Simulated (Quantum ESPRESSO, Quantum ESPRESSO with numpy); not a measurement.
# Calculated records

```json
{"subject": "MgTe: polar coupling, polarons and model mobilities", "lattice_ang": [[4.52, 0.0, 0.0], [-2.26, 3.9144, 0.0], [0.0, 0.0, 7.33]], "atoms": [["Mg", 0.3333, 0.6667, 0.0], ["Mg", 0.6667, 0.3333, 0.5], ["Te", 0.3333, 0.6667, 0.385], ["Te", 0.6667, 0.3333, 0.885]], "method": "DFT PBEsol, scalar-relativistic, plane waves, PseudoDojo norm-conserving pseudopotentials", "program": "Quantum ESPRESSO 7.5 and Quantum ESPRESSO with numpy post-processing", "settings_of_one_run": "cutoff 84 Ry, 9×9×4 k-mesh, fixed occupations, acoustic sum rule “simple”, q direction (0, 0, 1)", "notes": "Two models stand side by side: the polaron model dresses the carrier and counts polar modes alone, while the relaxation-time model keeps the bare mass and adds acoustic and impurity scattering, so their mobilities need not agree. Hellwarth’s formula also reads low where kT is well under the phonon energy, by about 3kT/2ħω. These are closed-form models on parabolic, isotropic bands, good for trends. They leave out intervalley, optical deformation and piezoelectric scattering, so where polar coupling is weak the mobilities can be several times too high, for holes up to ten times. Semilocal functionals usually give gaps that are too small, and light masses that are too light along with them. Spin–orbit coupling is left out, which can shift and split bands of the heavier elements.", "results": {"electron_polaron": "α = 0.409, binding 14.6 meV, Hellwarth mobility (polar modes) 502 cm²/Vs at 300 K", "hole_polaron": "α = 0.936, binding 33.7 meV, Hellwarth mobility (polar modes) 86 cm²/Vs at 300 K", "electron_mobility_model_300_k_1e17_cm_minus3": "498 cm²/Vs", "hole_mobility_model_300_k_1e17_cm_minus3": "108 cm²/Vs", "electron_hydrogenic_level": "36.4 meV, effective-mass donor or acceptor, conductivity mass and static constant", "electron_bohr_radius": "25 Å", "hole_hydrogenic_level": "83.9 meV, effective-mass donor or acceptor, conductivity mass and static constant", "hole_bohr_radius": "10.9 Å", "froehlich_estimate_of_the_gap_shift": "-47.6 meV, zero-point, weak-coupling estimate", "wannier_exciton_binding": "50, 25.4 meV, with eps_inf and with eps_static"}}
```

Wall times in the study that this comes from, which may hold more runs than are used here (MgTe, 4 atoms), on shared hosts:

| program | run | level | k-mesh | cutoff | dense mesh | hardware | runs | wall time |
| --- | --- | --- | --- | --- | --- | --- | --- | --- |
| Quantum ESPRESSO's pw.x | SCF | PBEsol | 6×6×4 to 9×9×4 | 45 Ry to 84 Ry | – | 4 MPI ranks of Arm Neoverse V2 | 4 | 18 to 60 s each |
| Quantum ESPRESSO's pw.x | states at fixed density | PBEsol | 12×12×8 to 18×18×8 | 45 Ry to 84 Ry | 12×12×8 to 18×18×8 | 4 MPI ranks of Arm Neoverse V2 | 3 | 28 s to 2.6 min each |
| Quantum ESPRESSO's pw.x | bands at fixed density | PBEsol | – | 45 Ry to 84 Ry | – | 4 MPI ranks of Arm Neoverse V2 | 14 | 6.1 s to 3 min each |
| Quantum ESPRESSO's pw.x | relaxation of atoms | PBEsol | 6×6×4 | 84 Ry | – | 4 MPI ranks of Arm Neoverse V2 | 6 | 2.5 to 5.6 min each |
| Quantum ESPRESSO's ph.x | phonons by linear response | PBEsol | 9×9×4 | 84 Ry | – | 4 MPI ranks of Arm Neoverse V2 | 1 | 38 min |
| Quantum ESPRESSO's dynmat.x | zone-centre modes, IR and Raman | PBEsol | 9×9×4 | 84 Ry | – | 1 thread of Arm Neoverse V2 | 3 | 0.47 s each |
| Quantum ESPRESSO's pw.x | SCF | LDA | 9×9×4 | 84 Ry | – | 4 MPI ranks of Arm Neoverse V2 | 1 | 53 s |
| Quantum ESPRESSO's pw.x | states at fixed density | LDA | 12×12×8 | 84 Ry | 12×12×8 | 4 MPI ranks of Arm Neoverse V2 | 1 | 77 s |
| Quantum ESPRESSO's pw.x | bands at fixed density | LDA | – | 84 Ry | – | 4 MPI ranks of Arm Neoverse V2 | 7 | 5.6 s to 2.9 min each |
| Quantum ESPRESSO's pw.x | relaxation of atoms | LDA | 6×6×4 | 84 Ry | – | 4 MPI ranks of Arm Neoverse V2 | 4 | 2.1 to 3 min each |
| Quantum ESPRESSO's pw.x | SCF | PBE | 9×9×4 | 60 Ry to 84 Ry | – | 4 MPI ranks of Arm Neoverse V2 | 2 | 23 to 52 s each |
| Quantum ESPRESSO's pw.x | states at fixed density | PBE | 12×12×8 | 60 Ry to 84 Ry | 12×12×8 | 4 MPI ranks of Arm Neoverse V2 | 2 | 75 to 88 s each |
| Quantum ESPRESSO's pw.x | bands at fixed density | PBE | – | 60 Ry to 84 Ry | – | 4 MPI ranks of Arm Neoverse V2 | 5 | 16 s to 2.9 min each |

Each time is that of one step. Some steps read the files of earlier runs, which need not all be listed here.

[Launcher and loader lines and one remark on files are left out of these logs.]

[Logs are printed without paths, hosts, clocks, repeated set-up lines and the standing remarks that a program may print on its own settings, such as how far it seeks lower states.]

[Hosts, paths, dates, database ids (printed as entryN), source tags and the programs' standing remarks are cut or masked in the printed files.]
